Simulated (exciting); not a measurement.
Consider TlF, space group Fmmm.

```xyz
2
Lattice="0.0000 2.7475 3.0400 2.5900 0.0000 3.0400 2.5900 2.7475 0.0000" Properties=species:S:1:pos:R:3 pbc="T T T"
Tl    0.0000    0.0000    0.0000
F     2.5900    2.7475    3.0400
```

Absorber: atom 1, with 2 F at 2.59 Å, 2 F at 2.75 Å and 2 F at 3.04 Å (distorted octahedral, site symmetry mmm). Method: exciting, all-electron LAPW+lo, LDA, exchange and screened direct term (singlet BSE), 4×4×4 shifted k points, 17 conduction bands, |G+q| up to 3 bohr⁻¹ (2 in the exchange term), full RPA screening with nempty = 39, Lorentzian half width 2.83 eV.

The database entry behind the starting cell is an old determination (1935), so it need not match the best structure at ambient conditions.

**Question.** What does the Tl L₃ spectrum look like, and is there a bound core exciton?

Bound core exciton? No bright one: the first bright state (over 5 % of the brightest) lies at 1.60 eV from the Kohn–Sham onset and at 1.19 eV from the lowest bare transition of its own mesh; weaker or dark states reach down to -0.87 eV. Maxima (height): 10.7 eV (1.00) and 19.8 eV (0.72).

Energy from the Kohn–Sham onset, core level to the lowest empty state found on the meshes used; Im ε in relative units:

| E (eV) | Im ε |
| --- | --- |
| -12.0 | 0.03 |
| -11.5 | 0.04 |
| -11.0 | 0.04 |
| -10.5 | 0.04 |
| -10.0 | 0.04 |
| -9.5 | 0.04 |
| -9.0 | 0.05 |
| -8.5 | 0.05 |
| -8.0 | 0.05 |
| -7.5 | 0.05 |
| -7.0 | 0.06 |
| -6.5 | 0.06 |
| -6.0 | 0.07 |
| -5.5 | 0.07 |
| -5.0 | 0.08 |
| -4.5 | 0.08 |
| -4.0 | 0.09 |
| -3.5 | 0.10 |
| -3.0 | 0.11 |
| -2.5 | 0.12 |
| -2.0 | 0.13 |
| -1.5 | 0.15 |
| -1.0 | 0.16 |
| -0.5 | 0.18 |
| 0.0 | 0.21 |
| 0.5 | 0.23 |
| 1.0 | 0.26 |
| 1.5 | 0.28 |
| 2.0 | 0.31 |
| 2.5 | 0.34 |
| 3.0 | 0.37 |
| 3.5 | 0.39 |
| 4.0 | 0.43 |
| 4.5 | 0.46 |
| 5.0 | 0.50 |
| 5.5 | 0.54 |
| 6.0 | 0.59 |
| 6.5 | 0.64 |
| 7.0 | 0.70 |
| 7.5 | 0.76 |
| 8.0 | 0.82 |
| 8.5 | 0.87 |
| 9.0 | 0.92 |
| 9.5 | 0.96 |
| 10.0 | 0.98 |
| 10.5 | 1.00 |
| 11.0 | 1.00 |
| 11.5 | 0.99 |
| 12.0 | 0.97 |
| 12.5 | 0.94 |
| 13.0 | 0.91 |
| 13.5 | 0.88 |
| 14.0 | 0.85 |
| 14.5 | 0.82 |
| 15.0 | 0.79 |
| 15.5 | 0.77 |
| 16.0 | 0.74 |
| 16.5 | 0.72 |
| 17.0 | 0.71 |
| 17.5 | 0.71 |
| 18.0 | 0.71 |
| 18.5 | 0.71 |
| 19.0 | 0.72 |
| 19.5 | 0.72 |
| 20.0 | 0.72 |
| 20.5 | 0.72 |

A mesh of 64 points doesn't converge binding energies, and fine structure above the first lines is partly noise of the mesh. Exchange and the short-range direct term aren't converged in the kernel cutoff. The zero comes from the unshifted 4×4×4 ground-state mesh; it is exact only where the band minimum lies on that mesh. The conduction states carry no spin here, so the exchange coupling to the spinor core hole is only partly held. This core level is treated alone, with no coupling to its spin–orbit partner. The Kohn–Sham onset, 12524 eV, is no photon energy (tabulated edge of the element: 12658 eV): the scale needs a rigid shift. Bands and screening come from semilocal DFT, whose small gap overscreens. Vibrations and energy-dependent lifetimes are left out. The structure is a published determination, not relaxed.

Measured cost of this study's runs, whether or not they are used above (exciting, LDA, LAPW, TlF, 2 atoms, k-mesh 4×4×4), all on 2 MPI ranks of Intel Xeon at 2.50GHz (Skylake/Cascade Lake), shared host:

| run | empty bands | runs | wall time |
| --- | --- | --- | --- |
| SCF | – | 2 | 54 to 56 s each |
| core-level BSE | 17 | 1 | 37 min |

Each time is that of one step. Some steps read the files of earlier runs, which need not all be listed here.

[Banner, clock and machine lines of the logs are left out without a mark of their own.]

[Logs are printed without paths, hosts, clocks, repeated set-up lines and the standing remarks that a program may print on its own settings, such as how far it seeks lower states.]

[Hosts, paths, dates, database ids (printed as entryN), source tags and the programs' standing remarks are cut or masked in the printed files.]
